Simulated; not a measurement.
**SnPHO3 (Cc): band gap by G0W0 on PBE**

How far does one-shot GW move the PBE gap of SnPHO3 (Cc)?

Program: an electronic-structure code. Level of theory: PBE, then G0W0 on it, plane waves, PAW. Results are calculated unless marked as measured.

**1. The structure**

It takes space group Cc (No. 9, monoclinic). The conventional cell has a = 7.076 Å, b = 12.347 Å, c = 4.682 Å, α = 90.00°, β = 120.93°, γ = 90.00°. Nearest to Sn lie 3 O at 2.12 to 2.19 Å. Nearest to H lie 1 P at 1.24 Å. Nearest to P lie 1 H at 1.24 Å and 3 O at 1.52 to 1.53 Å. Nearest to O lie 1 P at 1.52 Å and 1 Sn at 2.19 Å. Nearest to O lie 1 P at 1.53 Å and 1 H at 2.11 Å and 1 Sn at 2.12 Å. Nearest to O lie 1 P at 1.52 Å and 1 Sn at 2.15 Å. Farther neighbours and most contacts between anions are not listed.

The start is a cell from the Crystallography Open Database.

**2. Relaxing the structure**

The structure is relaxed first.

This step: DFT, PBE, plane waves, PAW; PAW set soft_1.

input.yaml

```yaml
crystal:
  lattice:
    - [3.53785, -6.1734, 0.0]
    - [3.53785, 6.1734, 0.0]
    - [-2.4064519505, 0.0, 4.0161146174]
  atoms:
    - { symbol: Sn, position: [0.026838, 0.756082, 0.92827] }
    - { symbol: Sn, position: [0.756082, 0.026838, 0.42827] }
    - { symbol: H, position: [0.4331, 0.2763, 0.9096] }
    - { symbol: H, position: [0.2763, 0.4331, 0.4096] }
    - { symbol: P, position: [0.64276, 0.36444, 0.1078] }
    - { symbol: P, position: [0.36444, 0.64276, 0.6078] }
    - { symbol: O, position: [0.7543, 0.5957, 0.4172] }
    - { symbol: O, position: [0.5957, 0.7543, 0.9172] }
    - { symbol: O, position: [0.5821, 0.1453, 0.1731] }
    - { symbol: O, position: [0.1453, 0.5821, 0.6731] }
    - { symbol: O, position: [0.7951, 0.4087, 0.9209] }
    - { symbol: O, position: [0.4087, 0.7951, 0.4209] }
kpoints:
  mp_grid: { grid: [4, 4, 6] }
hamiltonian:
  xc: pbe
  pseudopotentials: { kind: paw, paw: { folder: soft_1 } }
scf:
  occupations: { method: fermi_dirac, width: 0.02 }
relax:
  f_tol: 0.02
  max_steps: 60
```

On the command line:

```sh
> dft run input.yaml --threads 2 --pin off --max-ram 92160MiB --backend cuda --events-out ev --progress --plain --runs-dir out --devices 1 --max-vram 13GiB
```

Numbers of over 12 decimals in the logs are rounded to 6 here.

What it wrote:

```text
GPUs: using 1 of 1 available (devices: 1).
Engine: dft, x86_64-unknown-linux-gnu
Pseudopotentials: kind: paw
Pseudopotential: Sn, paw, valence charge 14, recommended cutoff 420 eV (normal), soft_1/Sn.paw
Pseudopotential: H, paw, valence charge 1, recommended cutoff 420 eV (normal), soft_1/H.paw
Pseudopotential: P, paw, valence charge 5, recommended cutoff 420 eV (normal), soft_1/P.paw
Pseudopotential: O, paw, valence charge 6, recommended cutoff 420 eV (normal), soft_1/O.paw
Functional definition: PBE
  parameter kappa = 0.804
  parameter beta = 0.066725
  exchange = pbe_x(kappa = kappa, mu = beta*pi^2/3)
  correlation = pbe_c(beta = beta)
device memory: the entry about to start is reckoned to put 2.4 GiB on a device that reports 49.3 GiB free (of which the cap on the GPU budget leaves the run 13.0 GiB)
GPU FFT provider: cuFFT
GPU libraries: cuBLAS 13.8.2, cuFFT 12.4.0, cuSOLVER 12.3.4
Crystal: 12 atoms, lattice volume = 175.428 Å³
Basis set: ecut = 420 eV, 3423 PW (Γ), exchange–correlation on 96×96×64 points (8 copies of the dense FFT grid, shifted against one another)
Bands: 50, of which v1, the nominal top of the filled ones, is band 38 counted from 1 (37 counted from 0)
Symmetry: 2 space group operations
Space group: Cc (ITA 9), of the structure as read, at distance tolerance 5.6e-5 Å
k-points: 34 of 96 (time reversal used)
Non-local potential: Sn, projectors of the file, l = 0: 2, l = 1: 2, l = 2: 2, l = 3: 1
Non-local potential: H, projectors of the file, l = 0: 2, l = 1: 1
Non-local potential: P, projectors of the file, l = 0: 2, l = 1: 2, l = 2: 1
Non-local potential: O, projectors of the file, l = 0: 2, l = 1: 2, l = 2: 1
PAW form: soft (Blöchl's): semilocal exchange-correlation on the pseudo side does not see the compensation charge
PAW one-centre angular grid: Sn, 590 points (default); XC on 64 Gauss nodes
PAW one-centre angular grid: H, 110 points (default); XC on 64 Gauss nodes
PAW one-centre angular grid: P, 110 points (default); XC on 64 Gauss nodes
PAW one-centre angular grid: O, 110 points (default); XC on 64 Gauss nodes
Initial density: superposition of atomic densities (chi_scale 0.1, normalization cell, long waves kept (reshape's long-wave potential 0.30 eV rms))
Initial wavefunctions: pseudopotential atomic-orbital guess
GPU buffer pool allocated for 73728 grid points (all kernels)
GPU transforms: local potential and band sums: pruned to the plane-wave sphere, on 48×48×32
Functional: x = pbe(κ = 0.804, μ = 0.219515), c = pbe(β = 0.066725)
SCF iter   1: F=—  HF=-17001.786318 eV  |F-HF|=—  |Δ(HF+E_count)|=         —  Δρ=8.65e-2  dr2=1.07e1  ethr=3.10e-3  ⟨swp⟩=7.9  Hψ=8268  notcnv=0  defer=33
preconditioner: auto → Resta (q_TF=auto, 2.373 Å⁻¹)  ε∞=2.8  [insulator: Δε(μ)=3.991 eV  Ē_g=18.243 eV  σ=0.020 eV  W_gap=1.00  n_scr=42 (ndim 8)  ℏωp=24.4 eV  f_vac=0.061  D(μ)=0.00/eV (n_scr^D=0)  ε∞_Penn≈2.8]
SCF iter   2: F=—  HF=-16999.042653 eV  |F-HF|=—  |Δ(HF+E_count)|=    2.74e0  Δρ=3.99e-2  dr2=2.02e0  ethr=3.10e-3  ⟨swp⟩=3.0  Hψ=3694  notcnv=0  defer=193
SCF iter   3: F=—  HF=-16998.563275 eV  |F-HF|=—  |Δ(HF+E_count)|=   4.79e-1  Δρ=1.55e-2  dr2=3.91e-1  ethr=2.66e-3  ⟨swp⟩=3.0  Hψ=2653  notcnv=0  defer=193
SCF iter   4: F=—  HF=-16998.494792 eV  |F-HF|=—  |Δ(HF+E_count)|=   6.85e-2  Δρ=3.53e-3  dr2=1.75e-2  ethr=5.14e-4  ⟨swp⟩=2.4  Hψ=2895  notcnv=0  defer=202
SCF iter   5: F=—  HF=-16998.503682 eV  |F-HF|=—  |Δ(HF+E_count)|=   8.89e-3  Δρ=8.72e-4  dr2=1.54e-3  ethr=2.30e-5  ⟨swp⟩=3.0  Hψ=2612  notcnv=0  defer=202
SCF iter   6: F=—  HF=-16998.505908 eV  |F-HF|=—  |Δ(HF+E_count)|=   2.23e-3  Δρ=2.77e-4  dr2=1.26e-4  ethr=2.03e-6  ⟨swp⟩=2.1  Hψ=2516  notcnv=0  defer=202
SCF iter   7: F=—  HF=-16998.506082 eV  |F-HF|=—  |Δ(HF+E_count)|=   1.74e-4  Δρ=2.88e-4  dr2=1.19e-4  ethr=1.66e-7  ⟨swp⟩=2.6  Hψ=2902  notcnv=0  defer=202
SCF iter   8: F=-16998.506073 eV  HF=-16998.506068 eV  |F-HF|=4.13e-6  |Δ(HF+E_count)|=   1.38e-5  Δρ=4.27e-5  dr2=3.21e-6  ethr=1.32e-8  ⟨swp⟩=4.2  Hψ=7328  notcnv=0
SCF 1 converged in 8 iterations: F = -16998.506073 eV  dr2 = 3.21e-6
  greatest PAW one-centre occupation: 0.993 electrons in one spin orbital (limit 2), on the Sn atom at site 1 (counted from 0), in its partial waves of l = 2
relax step   1: F+E_penalty+E_count = -16998.50607255 eV  Δ(F+E_penalty+E_count) = +0.000e0 eV  max|allowed force component| = 3.978e0 eV/Å  Δτ_max = 0.0000 Å  (8 SCF iters, dr2 threshold 1.00e-5 eV, accepted)
[... from here on, the SCF cycles and remarks between the steps are left out ...]
relax step   2: F+E_penalty+E_count = -16999.31060578 eV  Δ(F+E_penalty+E_count) = -8.045e-1 eV  max|allowed force component| = 1.697e0 eV/Å  Δτ_max = 0.1275 Å  (5 SCF iters, dr2 threshold 1.00e-4 eV, accepted)
relax step   3: F+E_penalty+E_count = -16999.55397032 eV  Δ(F+E_penalty+E_count) = -2.434e-1 eV  max|allowed force component| = 3.243e-1 eV/Å  Δτ_max = 0.1579 Å  (7 SCF iters, dr2 threshold 1.00e-4 eV, accepted)
relax step   4: F+E_penalty+E_count = -16999.56224177 eV  Δ(F+E_penalty+E_count) = -8.271e-3 eV  max|allowed force component| = 1.323e-1 eV/Å  Δτ_max = 0.0464 Å  (6 SCF iters, dr2 threshold 6.57e-6 eV, accepted)
relax step   5: F+E_penalty+E_count = -16999.55825926 eV  Δ(F+E_penalty+E_count) = +3.983e-3 eV  max|allowed force component| = 2.365e-1 eV/Å  Δτ_max = 0.0342 Å  (7 SCF iters, dr2 threshold 1.09e-6 eV, rejected (line search))
relax step   6: F+E_penalty+E_count = -16999.56789200 eV  Δ(F+E_penalty+E_count) = -5.650e-3 eV  max|allowed force component| = 4.833e-2 eV/Å  Δτ_max = 0.0167 Å  (7 SCF iters, accepted)
relax step   7: F+E_penalty+E_count = -16999.56879202 eV  Δ(F+E_penalty+E_count) = -9.000e-4 eV  max|allowed force component| = 3.830e-2 eV/Å  Δτ_max = 0.0278 Å  (7 SCF iters, accepted)
relax step   8: F+E_penalty+E_count = -16999.56907566 eV  Δ(F+E_penalty+E_count) = -2.836e-4 eV  max|allowed force component| = 1.520e-2 eV/Å  Δτ_max = 0.0074 Å  (6 SCF iters, accepted)
SCF converged after 6 iterations
Free energy (F): -16999.569076 eV
Harris-Foulkes:  -16999.569076 eV  (|F-HF|=5.62e-9)
Internal energy: -16999.569076 eV  (E = F + TS)
E sigma→0 (E₀):  -16999.569076 eV
Fermi energy:    6.336077 eV
--- Per-component energies (eV) ---
  E_band       = -466.142744
  E_kinetic    = 1532.882801
  E_local      = -6093.803574  (includes V_loc(G=0)·N_el)
  E_nonlocal   = 665.670353
  E_hartree    = 2604.366482
  E_xc         = -848.725405
  E_vxc        = -857.806153  (∫ρ·V_xc dr)
  E_paw        = -10831.569642  (= ΣΔE_a)
  E_vpaw       = -921.818927  (= ΣTr[D̂ρ^β])
  E_aug_tail   = 0.003085  (compensation charges beyond the density's cutoff)
  E_ewald      = -4028.393175
  E_smearing   = -0.000000  (= −TS)
  E_closure    = -0.000000  (closes the sum)
  Σ components = -16999.569076   (vs F -16999.569076, Δ=0.00e0)
--- Forces (eV/Å), atoms counted from 1 ---
  atom   1  Sn    -0.00121050     0.01318834     0.00219091
  atom   2  Sn    -0.00121050    -0.01318834     0.00219091
  atom   3  H     -0.00038547    -0.00210375     0.00106247
  atom   4  H     -0.00038547     0.00210375     0.00106247
  atom   5  P      0.00860296    -0.01103599    -0.01520191
  atom   6  P      0.00860296     0.01103599    -0.01520191
  atom   7  O      0.00165550    -0.00856893     0.01290587
  atom   8  O      0.00165550     0.00856893     0.01290587
  atom   9  O     -0.00263792     0.00225641    -0.00566293
  atom  10  O     -0.00263792    -0.00225641    -0.00566293
  atom  11  O     -0.00599272     0.00788436     0.00467378
  atom  12  O     -0.00599272    -0.00788436     0.00467378
  max |Σ_I F_I| component: 6.37e-5 eV/Å
--- Relaxed structure (8 steps of the walk, 7 accepted, 0 SCFs on fresh bases) ---
  F+E_penalty+E_count = -16999.56907566 eV   max|allowed force component| = 1.520e-2 eV/Å
  atoms:
    - { symbol: Sn, position: [0.034635, 0.757617, 0.941312] }
    - { symbol: Sn, position: [0.757617, 0.034635, 0.441312] }
    - { symbol: H, position: [0.412536, 0.301961, 0.896928] }
    - { symbol: H, position: [0.301961, 0.412536, 0.396928] }
    - { symbol: P, position: [0.638618, 0.365696, 0.108934] }
    - { symbol: P, position: [0.365696, 0.638618, 0.608934] }
    - { symbol: O, position: [0.762688, 0.607040, 0.419058] }
    - { symbol: O, position: [0.607040, 0.762688, 0.919058] }
    - { symbol: O, position: [0.565635, 0.143161, 0.173991] }
    - { symbol: O, position: [0.143161, 0.565635, 0.673991] }
    - { symbol: O, position: [0.792271, 0.398863, 0.916647] }
    - { symbol: O, position: [0.398863, 0.792271, 0.416647] }
```

The job ended after 36 s (1 × NVIDIA H100 80GB HBM3 (shared by 6 runs) with 2 threads of AMD EPYC 7R13 (Zen 3), shared host; peak memory 0.98 GiB; 57 s of CPU time).

Relaxation path:

```
step  energy less that of the first step (eV)  largest force component (eV/Å)
   1                                   0.0000                          3.9783
   2                                  -0.8045                          1.6973
   3                                  -1.0479                          0.3243
   4                                  -1.0562                          0.1323
   5                                  -1.0522                          0.2365
   6                                  -1.0618                          0.0483
   7                                  -1.0627                          0.0383
   8                                  -1.0630                          0.0152
```

Relaxation step 5 was tried and not accepted.

Forces are held to the 2 operations that the run works with; a distortion that breaks them can't arise in this run.

The atoms that moved most (Å):

```
atom      dx      dy      dz  length
  H3   0.049   0.285  -0.051   0.294
  H4   0.049  -0.285  -0.051   0.294
 O10  -0.068  -0.088   0.004   0.112
  O9  -0.068   0.088   0.004   0.112
  O8   0.065  -0.018   0.007   0.068
  O7   0.065   0.018   0.007   0.068
 Sn2   0.002   0.039   0.052   0.065
 Sn1   0.002  -0.039   0.052   0.065
```

**3. The PBE band structure**

Levels along a band path and on the mesh show where this functional puts the band edges.

input.yaml

```yaml
crystal:
  lattice:
    - [3.53785, -6.1734, 0.0]
    - [3.53785, 6.1734, 0.0]
    - [-2.4064519505, 0.0, 4.0161146174]
  atoms:
    - { symbol: Sn, position: [0.0346348397, 0.7576168482, 0.9413116492] }
    - { symbol: Sn, position: [0.7576168482, 0.0346348397, 0.4413116492] }
    - { symbol: H, position: [0.4125363365, 0.3019608886, 0.896928282] }
    - { symbol: H, position: [0.3019608886, 0.4125363365, 0.396928282] }
    - { symbol: P, position: [0.6386177545, 0.3656956079, 0.108934328] }
    - { symbol: P, position: [0.3656956079, 0.6386177545, 0.608934328] }
    - { symbol: O, position: [0.762687513, 0.6070401173, 0.4190579079] }
    - { symbol: O, position: [0.6070401173, 0.762687513, 0.9190579079] }
    - { symbol: O, position: [0.5656347291, 0.1431609431, 0.173991049] }
    - { symbol: O, position: [0.1431609431, 0.5656347291, 0.673991049] }
    - { symbol: O, position: [0.7922713772, 0.3988630448, 0.916646784] }
    - { symbol: O, position: [0.3988630448, 0.7922713772, 0.416646784] }
kpoints:
  mp_grid: { grid: [4, 4, 6] }
  band_path:
    path:
      - [[0.0, 0.0, 0.0], [0.0, 0.0, -0.5], [-0.48091929, 0.48091929, -0.5]]
      - [[0.48091929, 0.51908071, -0.5], [0.5, 0.5, -0.5], [0.0, 0.0, 0.0], [-0.5, 0.5, 0.0]]
      - [[0.0, 0.5, -0.5], [0.0, 0.0, 0.0], [0.0, 0.5, 0.0]]
    npoints: 10
hamiltonian:
  xc: pbe
  pseudopotentials: { kind: paw, paw: { folder: soft_1 } }
scf:
  occupations: { method: fermi_dirac, width: 0.02 }
  n_extra_bands: 8
output:
  eigenvalues: true
  forces: true
  stress: true
  write_density: true
  write_potential: true
  elf: true
  volumetric_format: npy
```

What it wrote:

```text
[...]
GPUs: using 1 of 1 available (devices: 1).
[...]
GPU FFT provider: cuFFT
GPU libraries: cuBLAS 13.8.2, cuFFT 12.4.0, cuSOLVER 12.3.4
Crystal: 12 atoms, lattice volume = 175.428 Å³
Basis set: ecut = 420 eV, 3423 PW (Γ), exchange–correlation on 96×96×64 points (8 copies of the dense FFT grid, shifted against one another)
Bands: 46, of which v1, the nominal top of the filled ones, is band 38 counted from 1 (37 counted from 0)
Symmetry: 2 space group operations
[...]
k-points: 34 of 96 (time reversal used)
[...]
GPU buffer pool allocated for 73728 grid points (all kernels)
[...]
SCF iter   1: F=—  HF=-17002.344532 eV  |F-HF|=—  |Δ(HF+E_count)|=         —  Δρ=7.81e-2  dr2=9.57e0  ethr=3.10e-3  ⟨swp⟩=8.8  Hψ=7525  notcnv=0
[...]
SCF iter  11: F=-16999.569076 eV  HF=-16999.569076 eV  |F-HF|=3.92e-9  |Δ(HF+E_count)|=   6.74e-9  Δρ=2.71e-6  dr2=1.23e-8  ethr=1.32e-10  ⟨swp⟩=12.1  Hψ=13838  notcnv=0
SCF 1 converged in 11 iterations: F = -16999.569076 eV  dr2 = 1.23e-8
[...]
NSCF: frozen V_eff on 73 k-points
SCF converged after 11 iterations
Free energy (F): -16999.569076 eV
[...]
Internal energy: -16999.569076 eV  (E = F + TS)
E sigma→0 (E₀):  -16999.569076 eV
Fermi energy:    6.336082 eV
[...]
--- Forces (eV/Å), atoms counted from 1 ---
  atom   1  Sn    -0.00125371     0.01325929     0.00222306
  atom   2  Sn    -0.00125371    -0.01325929     0.00222306
  atom   3  H     -0.00037921    -0.00208244     0.00106136
  atom   4  H     -0.00037921     0.00208244     0.00106136
  atom   5  P      0.00861541    -0.01106847    -0.01523184
  atom   6  P      0.00861541     0.01106847    -0.01523184
  atom   7  O      0.00168562    -0.00852333     0.01295042
  atom   8  O      0.00168562     0.00852333     0.01295042
  atom   9  O     -0.00266932     0.00223926    -0.00565680
  atom  10  O     -0.00266932    -0.00223926    -0.00565680
  atom  11  O     -0.00600809     0.00792195     0.00467960
  atom  12  O     -0.00600809    -0.00792195     0.00467960
  max |Σ_I F_I| component: 5.16e-5 eV/Å
--- Stress (GPa, compression-positive) ---
        2.133662       0.000000      -0.506794
        0.000000       1.353939       0.000000
       -0.506795       0.000000       1.995107
  P = ⅓ Tr σ = 1.8276 GPa (18.276 kbar)
--- Band table (eV; the first three rows and the last of 34) ---
  k-point 0: bands = [... 34 lower, 2.7981, 2.8928, 3.7138, 4.5507, 8.3247, 9.5651, 9.6374, 9.8447, ... 4 higher]
  k-point 1: bands = [... 34 lower, 2.7536, 3.0101, 3.6243, 4.4017, 8.3630, 9.3163, 9.5383, 10.1718, ... 4 higher]
  k-point 2: bands = [... 34 lower, 2.8663, 3.2672, 3.4803, 4.1099, 8.2209, 8.6018, 9.7659, 10.1503, ... 4 higher]
  k-point 33: bands = [... 34 lower, 3.1685, 3.1685, 3.7710, 3.7710, 8.2018, 8.2018, 9.5548, 9.5548, ... 4 higher]
```

Run time: 11 s. Hardware: 1 × NVIDIA H100 80GB HBM3 (shared by 6 runs) with 2 threads; peak memory 1.1 GiB.

The column dr2 measures how far the density is from self-consistency, as an energy; F and HF (Harris–Foulkes) agree once it is small.

Numbers from this step:

```yaml
pressure: 1.828 GPa
filled_bands: 38
gap: 3.573 eV
valence_top_at: k = (0.100, 0.100, -0.100)
conduction_bottom_at: k = (0.000, 0.000, -0.450)
least_direct_gap: 3.774 eV
```

Over mesh and path the gap is 3.573 eV, from k = (0.100, 0.100, -0.100) to k = (0.000, 0.000, -0.450). The least direct gap found is 3.774 eV, at k = Γ. On the 4×4×6 mesh alone the same run gives 3.596 eV, so that mesh misses an edge of PBE: 3.596 − 3.573 = +0.023 eV.

Electronic bands along the path, in eV, zero at the top of the highest nominally filled band:

```csv
point,band 35,band 36,band 37,band 38,band 39,band 40,band 41,band 42
Γ,-1.75,-1.66,-0.84,0.00,3.77,5.01,5.08,5.29
halfway,-1.79,-1.41,-1.01,-0.29,3.77,4.42,5.07,5.66
A,-1.39,-1.39,-0.83,-0.83,3.59,3.59,5.51,5.51
halfway,-1.37,-1.37,-0.82,-0.82,3.62,3.62,5.25,5.25
I2,-1.38,-1.38,-0.78,-0.78,3.65,3.65,5.00,5.00
jump to I,-1.38,-1.38,-0.78,-0.78,3.65,3.65,5.00,5.00
halfway,-1.38,-1.38,-0.78,-0.78,3.65,3.65,5.00,5.00
M2,-1.38,-1.38,-0.78,-0.78,3.65,3.65,5.00,5.00
halfway,-1.76,-1.63,-0.76,-0.11,4.17,4.28,4.62,5.35
Γ,-1.75,-1.66,-0.84,0.00,3.77,5.01,5.08,5.29
halfway,-1.79,-1.66,-0.84,-0.30,4.04,4.59,4.88,5.41
Y,-1.70,-1.68,-0.72,-0.72,4.14,4.48,5.00,5.18
jump to L2,-1.58,-1.35,-0.93,-0.35,3.73,4.28,5.13,5.35
halfway,-1.75,-1.51,-0.85,-0.18,4.05,4.41,4.97,5.27
Γ,-1.75,-1.66,-0.84,0.00,3.77,5.01,5.08,5.29
halfway,-1.79,-1.69,-0.86,-0.12,4.00,4.81,4.99,5.32
V2,-1.80,-1.64,-0.89,-0.25,4.32,4.56,4.96,5.55
```

Electrostatic potential energy in the ab plane of the conventional cell at fractional z = 0.059, with atoms of Sn and H and O within 0.2 Å of it. With pseudopotentials it is smooth inside the atoms' cores, unlike the true potential.

Values in eV, 13 rows by 16 columns, each cell a mean:
```
  1  -4  -4   3   7   9   9   7   5  -5 -12   5   9   9   9   7
-18   1  -3 -19  -1   4  -2  -5 -17 -19  -5   6   9   9   6  -5
-11 -11 -13  -8   2 -20 -29 -24  -4  -2   4   7   9  10   8   2
  8   7   8   9  10   8   5   7   9   9  10  10  10   9   9   8
  9  10  10  10  10  10  10   9   9  10  10   8   0  -2   5   8
 10  10  10  10  10  10  10   9   9  10  10   0 -25 -27  -8   9
  8   5   2   7   9   9   9   9   8   7   7   8   7   7  10  10
 -5 -12 -11   5   9   9   7   1 -12 -10 -12 -10   3   8   7   3
-16 -16  -3   6   9   9   6  -5 -18  -1  -5 -19  -1 -10 -19 -18
  6   7   8   9  10  10   9   7   2  -3  -2   4   7  -6 -15  -8
 10  10  10  10   9   8   8   8   9  10  10  10  10  10  10  10
  9  10  10   2 -17 -20  -4   8   9  10  10  10  10  10   9   9
  9   9  10   5  -9 -11   2  10  10   9   9   9  10  10  10   9
```
Columns run along a (7.1 Å; values clipped at the 3rd and 97th percentile), rows up along b (12.3 Å), edges of the conventional cell, whose origin can differ from the input's. Atoms in or near the plane, at fractional coordinates: Sn at (0.60, 0.36), Sn at (0.10, 0.86), H at (0.64, 0.94), H at (0.14, 0.44), O at (0.82, 0.58), O at (0.32, 0.08), O at (0.90, 0.30), O at (0.40, 0.80).

Valence density in the ab plane of the conventional cell at fractional z = 0.059, with atoms of Sn and H and O within 0.2 Å of it. It is the smooth field of the valence electrons, not physical close to the nuclei.

Ten steps, logarithmic in the rise over the least value, from '0' (0 e/Å³) to '9' (10 e/Å³), each cell a mean:
```
11111111001343200000
35542100123455210012
68985222334443210013
79986346764333211113
46763368975323321112
22221257753212221101
22210012321001111011
11100000000000111111
10000000000001345431
00000000000002588742
00000000000002578742
00110000000001244421
13432000001111111100
34552100123554210012
44432100136898522233
43332111137998634676
53233211124676336897
32122211012222125775
10011110112221001232
00001111111110000000
00013454311000000000
00025887420000000000
00025787420000000000
00012444210011000000
```
Columns run along a (7.1 Å), rows up along b (12.3 Å), edges of the conventional cell, whose origin can differ from the input's. Atoms in or near the plane, at fractional coordinates: Sn at (0.60, 0.36), Sn at (0.10, 0.86), H at (0.64, 0.94), H at (0.14, 0.44), O at (0.82, 0.58), O at (0.32, 0.08), O at (0.90, 0.30), O at (0.40, 0.80).

(Part 1 of 3 ends here.)

[Paths, hosts, dates, memory and timing lines, banners, echoed tables and standing remarks are left out of the program output.]

[Logs are printed without paths, hosts, clocks, repeated set-up lines and the standing remarks that a program may print on its own settings, such as how far it seeks lower states.]

[Runs of the session that timed out or met a known fault of the program may be left out.]

[Cells called generated may have been cut or substituted from an entry of the Crystallography Open Database or the Materials Project.]

[Hosts, paths, dates, database ids (printed as entryN), source tags and the programs' standing remarks are cut or masked in the printed files.]

[Where an RPA ε∞ is given, it is that of the G0W0 mesh and is not shown converged in it. Names of k-points follow the symmetry that the program found, which can be lower than the space group named. Band edges on a path are those of the sampled points; other points can move an edge, and change direct to indirect where valleys lie close.]

[Hybrid gaps are those of their k-mesh and are not shown converged in it.]
